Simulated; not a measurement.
# V_O in Ga2O3 (R-3c), charge +2, part 2 of 2

One charge state (+2) of a vacancy in Ga2O3 (R-3c), run in a cell of 80 host atoms with 1 O taken out.

Plane-wave PAW DFT, PBEsol; relaxation and single points of a defect supercell at fixed charge in a uniform background.

So far: Set-up; Relaxing the atoms, PBEsol.

### 3. Single point on the relaxed structure

Level of this step: plane-wave PAW DFT, PBEsol; single point of a charged defect supercell on the structure relaxed with PBEsol; PAW set soft_1.

The relaxed structure is kept and the sampling changed to a 2×2×2 shifted mesh. This run also reports how far each state near the gap is spread.

The sampling is now a 2×2×2 shifted mesh.

qp2.point/input.yaml reads:

```yaml
crystal:
  checkpoint: "../qp2.relax.run"
  host: checkpoint
total_charge: 2
basis:
  ecutwfc: 420
  xc_grid: 2
hamiltonian:
  xc: pbesol
  pseudopotentials: { kind: paw, paw: { folder: soft_1 }, xc_functional: pbe }
kpoints:
  mp_grid: { grid: [2, 2, 2], shift: [0.5, 0.5, 0.5] }
scf:
  occupations: { method: fermi_dirac, width: 0.01 }
  max_iter: 80
output:
  forces: true
  eigenvalues: true
  charged_corrections:
    epsilon: [4.48, 4.48, 4.34]
    static_epsilon: [13.08, 13.08, 18.82]
    defect_position: [0.625, 0.276392, 0.473608]
  eigenstates: { localisation: true }
  populations: true
  band_densities: [{ bands: [v1, v1] }, { bands: [c1, c1] }]
  write_density: true
  write_potential: true
  volumetric_format: npy
  elf: true
checkpoint:
  read: "../qp2.relax.run"
  write: "../qp2.point.run"
  compress: false
  write_wavefunctions: false
  write_every: 100000
```

Started as:

```console
$ dft run input.yaml --threads 4 --pin off --max-ram 15073MiB --backend cpu --events-out ev --progress --plain --runs-dir out
```

Numbers of over 12 decimals in the logs are rounded to 6 here.

Output:

```text
[...]
crystal.checkpoint: the structure is that of <dir>, a `relax` run, at its step 5: its result, under pbesol at a charge of 2 e; 79 atoms read, 0 with a starting moment; crystal.structure_sha256 for this input is
[...]
Crystal: 79 atoms, lattice volume = 776.784 Å³
Basis set: ecut = 420 eV, 15215 PW (Γ), exchange–correlation on 144×144×144 points (8 copies of the dense FFT grid, shifted against one another)
Bands: 427, of which v1, the nominal top of the filled ones, is band 348 counted from 1 (347 counted from 0)
Symmetry: 1 space group operations
[...]
k-points: 4 of 8 (time reversal used)
[...]
Stability of the state it starts from, as read at its close in the unpolarized treatment: not read negative (Ritz values of 1 − χ₀K, real part plus size of imaginary part, from 1.0 to 1.5, by its mixing steps under no symmetry)
[...]
iter 1 solved again at ethr=8.94e-7 eV; its pass at ethr=3.10e-3 eV (dr2=6.22e-3 eV) is discarded
[...]
SCF iter   7: F=-146193.748024 eV  HF=-146193.748024 eV  |F-HF|=6.13e-8  |Δ(HF+E_count)|=   1.16e-7  Δρ=3.67e-6  dr2=8.87e-8  ethr=1.44e-11  ⟨swp⟩=11.0  Hψ=12839  notcnv=0
SCF 1 converged in 7 iterations: F = -146193.748024 eV  dr2 = 8.87e-8
[...]
SCF converged after 7 iterations
Free energy (F): -146193.748024 eV
[...]
Internal energy: -146193.748024 eV  (E = F + TS)
E sigma→0 (E₀):  -146193.748024 eV
Fermi energy:    10.129964 eV
[...]
--- Forces (eV/Å), atoms counted from 1 ---
  atom   1  Ga     0.02084148    -0.00167564     0.00307144
  atom   2  Ga     0.00167658    -0.00319596     0.00920045
  [... 12 atoms left out ...]
  atom  15  O     -0.02025180     0.02299173     0.00003518
  [... 3 atoms left out ...]
  atom  19  O      0.01158836     0.00704001     0.00079984
  [... 22 atoms left out ...]
  atom  42  Ga    -0.00863393    -0.01925189    -0.00337760
  [... 3 atoms left out ...]
  atom  46  O      0.03369423     0.00748326    -0.00771470
  [... 5 atoms left out ...]
  atom  52  Ga    -0.00460375    -0.00098509     0.00990426
  atom  53  Ga     0.00301806     0.00380300    -0.01017175
  atom  54  O     -0.01014664     0.02898139    -0.00034918
  [... 1 atom left out ...]
  atom  56  O     -0.02366502    -0.02541493     0.00762857
  [... 22 atoms left out ...]
  atom  79  O     -0.01146911    -0.00656013    -0.00105328
  max |Σ_I F_I| component: 6.57e-6 eV/Å
[...]
F Makov-Payne    = n/a  (the rows are of the electrons' constant alone; dft place-levels tells what screens the charge)
[...]
--- Band table (eV) ---
[...]
[... further k-points left out ...]
--- Löwdin populations: 79 sites ---
  site symbol       q [e]
     0     Ga     11.9676
     1     Ga     11.9543
  [... 12 atoms left out ...]
    14      O      6.6173
  [... 3 atoms left out ...]
    18      O      6.6223
  [... 22 atoms left out ...]
    41     Ga     11.9676
  [... 3 atoms left out ...]
    45      O      6.6316
  [... 5 atoms left out ...]
    51     Ga     11.9650
    52     Ga     11.9650
    53      O      6.6173
  [... 1 atom left out ...]
    55      O      6.6316
  [... 22 atoms left out ...]
    78      O      6.6223
  spilling = 0.002399 (of n_electrons = 696.000000)
--- Band densities, each state counted as filled ---
  window                                       electrons  max residual (eV)  cut levels
  bands: [v1, v1]                               2.000000             1.0e-9           0
  bands: [c1, c1]                               2.000000             3.4e-4           0
```

Elapsed: 2.6 min, on 4 threads of Arm Neoverse V1, shared host; peak memory 5.7 GiB.

Under PBEsol at a 2×2×2 shifted mesh the largest force component on this structure is 0.04 eV/Å.

From eigenstates.tsv, first k-point; energies on the run's zero. The participation number counts the atoms that a state is spread over, of 79; bands count from 0.

```tsv
spin	band	energy (eV)	occupation	participation	largest share on	share
both	342	8.621	2.00	40.8	O40	0.04
both	343	8.629	2.00	42.6	O17	0.04
both	344	8.652	2.00	34.6	O20	0.08
both	345	8.672	2.00	28.8	O66	0.07
both	346	8.674	2.00	31.7	O10	0.06
both	347	8.691	2.00	32.3	O66	0.07
both	348	11.501	0.00	44.8	Ga1	0.07
both	349	12.967	0.00	32.1	Ga1	0.09
both	350	13.873	0.00	50.2	Ga1	0.06
both	351	14.289	0.00	16.7	Ga1	0.15
both	352	14.520	0.00	24.9	Ga52	0.10
```

Under PBEsol at the first k-point of a 2×2×2 shifted mesh, the highest filled state is spread over 32 of 79 atoms, and the lowest empty one, 2.81 eV above it, is spread over 45 of 79 atoms.

Valence electrons by atom (Löwdin), nearest atoms first, with the excess over far atoms of the same element, which can also hold differences between inequivalent host sites (the log counts sites from 0):

```tsv
atom	distance from the centre (Å)	electrons	excess
Ga42	2.22	11.968	0.009
Ga1	2.23	11.968	0.009
Ga53	2.24	11.965	0.007
Ga52	2.25	11.965	0.007
O79	2.53	6.622	-0.010
O19	2.53	6.622	-0.010
O54	2.65	6.617	-0.015
O15	2.66	6.617	-0.015
```

Smooth density of the highest filled band in the ac plane at fractional y = 0.276, through the centre, with atoms of Ga and O within 0.45 Å of it.

Ten steps, logarithmic in the rise over the least value, from '_' (0.000 Å⁻³) to '@' (0.065 Å⁻³), each cell a mean:
```
__::++@@@@**--____..==++++--____::++@@@@++::....::++##**==..
__..--**%%##==..____..::--::____..--**%%##==..__..::====--..
____..--==++==::________..________..--==++==::__..........__
..::......::::..__..::____________......::::..__::--..______
::------..__________::..____....::::..____________::::____..
..::====--..________________..::::::::..__________________..
..__::----::__________________......::::..__________________
______..::..________________________....____________________
________________....__________________________....__________
__......______..::==--::____________________..----::..______
__::====::______::++**==::__________________..--++**==..____
__::++##**::______::++++--..__________________::++##**--____
__..--**##--..______::----::____________________::----::____
____::++**++::______..::--::..____________________......____
______..----::__________....________________________________
__________....____....______________________________________
____________________..________......________________..______
__......________________________......______________________
__......____________________________________________________
____________________________________________________________
__________________..________________________..::::..________
..::::::________..::::..______..::::::______::==++++--..____
..--++++--..____::--++==::____::==++++--..__..--**%%##==..__
..--**%%##==..__..--****==::__..==##@@##--..__..++@@@@**--__
```
Columns run along a (10.7 Å), rows up along c (10.7 Å). Atoms in or near the plane, at fractional coordinates: Ga at (0.32, 0.32), O at (0.38, 0.02), O at (0.12, 0.48), Ga at (0.32, 0.82), O at (0.38, 0.53), O at (0.13, 0.97), Ga at (0.85, 0.30), O at (0.87, 0.03), Ga at (0.82, 0.82), O at (0.87, 0.52), O at (0.62, 0.97).

Smooth density of the lowest empty band in the ac plane at fractional y = 0.276, through the centre, with atoms of Ga and O within 0.45 Å of it.

Ten even steps from '0' (0.000 Å⁻³) to '9' (0.076 Å⁻³), each cell a mean:
```
000120000000000000110000000000
000011000000000000010000000000
000000000000000000000000000000
000000000000000000000000000000
000000000000000000000000000000
000000000000000000000000000000
000000000000000000000000000000
000000000000000000000000000000
000000000000000111110000000000
000000000000012233432000000000
000000000022013455654200100000
001210000017302577776410340000
001331000002301478888752032000
000000000000000146778996200000
000000000000000012456899631000
000000000000000000123578632100
000000000000000000001234432100
000000000000000000000011111000
000000000000000000000000000000
000000000000000000000000000000
000000000000000000000000000000
000000000000000000000000000000
000000000000000000000000000000
001100000000000000110000000000
```
Columns run along a (10.7 Å), rows up along c (10.7 Å). Atoms in or near the plane, at fractional coordinates: Ga at (0.32, 0.32), O at (0.38, 0.02), O at (0.12, 0.48), Ga at (0.32, 0.82), O at (0.38, 0.53), O at (0.13, 0.97), Ga at (0.85, 0.30), O at (0.87, 0.03), Ga at (0.82, 0.82), O at (0.87, 0.52), O at (0.62, 0.97).

Electrostatic potential energy in the ac plane at fractional y = 0.276, through the centre, with atoms of Ga and O within 0.45 Å of it. With pseudopotentials it is smooth inside the atoms' cores, unlike the true potential.

Ten even steps from '0' (-23 eV) to '9' (15 eV), each cell a mean:
```
883001788841378882001788842488
888300576677789898301666677889
999976767876899999987767986799
999999977998689999999977999689
999999987799768999999987799768
888899998767668888899999767668
887789999987788887778999988788
986667899999999987667899999999
997666789999999998766789999999
998766689899999999877789999999
985688888535899999988888447999
860017888500489999999998301688
882001788851378899999988731488
998300666677889999999887677789
999987767976899999999886676789
999999878998689999999986699768
899999986899778999999998689967
888899998777668888899999867766
887789999987788887778999998767
887667899999999986567899999988
998656789999999997666789999999
999866689999999999766689999999
986687788647899985688888436899
861027888501588860027888401688
```
Columns run along a (10.7 Å; values clipped at the 3rd and 97th percentile), rows up along c (10.7 Å). Atoms in or near the plane, at fractional coordinates: Ga at (0.32, 0.32), O at (0.38, 0.02), O at (0.12, 0.48), Ga at (0.32, 0.82), O at (0.38, 0.53), O at (0.13, 0.97), Ga at (0.85, 0.30), O at (0.87, 0.03), Ga at (0.82, 0.82), O at (0.87, 0.52), O at (0.62, 0.97).

From the caveats of place-levels on the PBEsol run of this state at a 2×2×2 shifted mesh, each cut to its opening words:

- charge +2: it parts from the run at its places by a charge that spreads by about 1.9 Å along one vector (1.4 Å or more is wide), by its potential at epsilon [4.48, 4.48, [...]
- charge +2: its displacements don't fall off away from the defect: farther atoms stand 0.019 Å off the host's places

### 4. Results

| Quantity | Value |
| --- | --- |
| charge | +2 |
| total moment | none, the run has no spin polarisation |
| energy gained in the first finished relaxation of this state as set up | 3.29 eV, from the randomly displaced start |
| largest displacement from the ideal sites | 0.30 Å |
| atoms nearest to the centre | Ga 2.22, Ga 2.23, Ga 2.24, Ga 2.25, O 2.53, O 2.53 Å |
| highest filled state at the first k-point | spread over 32 of 79 atoms |
| lowest empty state at the first k-point | 2.81 eV above it, spread over 45 of 79 atoms |

**Reading.** At charge +2 the cell relaxes by 3.29 eV from its start (a figure that depends in part on that start) in its first finished relaxation; after the last one (PBEsol) atoms stand up to 0.30 Å from the ideal sites; at the first k-point the highest filled state is spread over 32 of 79 atoms and the lowest empty one lies 2.81 eV above it. place-levels (PBEsol) holds charge +2 at 0 μB, and puts (+2/+1) at 2.29 eV (no change of the lowest state) above the valence top, with a gap of 2.70 eV. The energy fell by 3.291 eV from the randomly displaced start; against the sites as typed, Ga42 ends farthest off, by 0.30 Å, once the mean shift is taken out. Against a neutral run at the same places, place-levels reads the difference in charge as wide (1.93 Å where it is widest against the cell, wide from 1.43 Å); the carrier so read can be that of either run. What this leaves open: PBEsol makes the gap too small and tends to spread out bound carriers.

[Logs are printed without paths, hosts, clocks, repeated set-up lines and the standing remarks that a program may print on its own settings, such as how far it seeks lower states.]

[Hosts, paths, dates, database ids (printed as entryN), source tags and the programs' standing remarks are cut or masked in the printed files.]

[A defect's name tells the site on which it was built; relaxed atoms can leave that site.]

[For some hosts the program warned that the k-mesh of the response run may be too coarse for force constants and the static dielectric constant; such warnings are not shown here.]
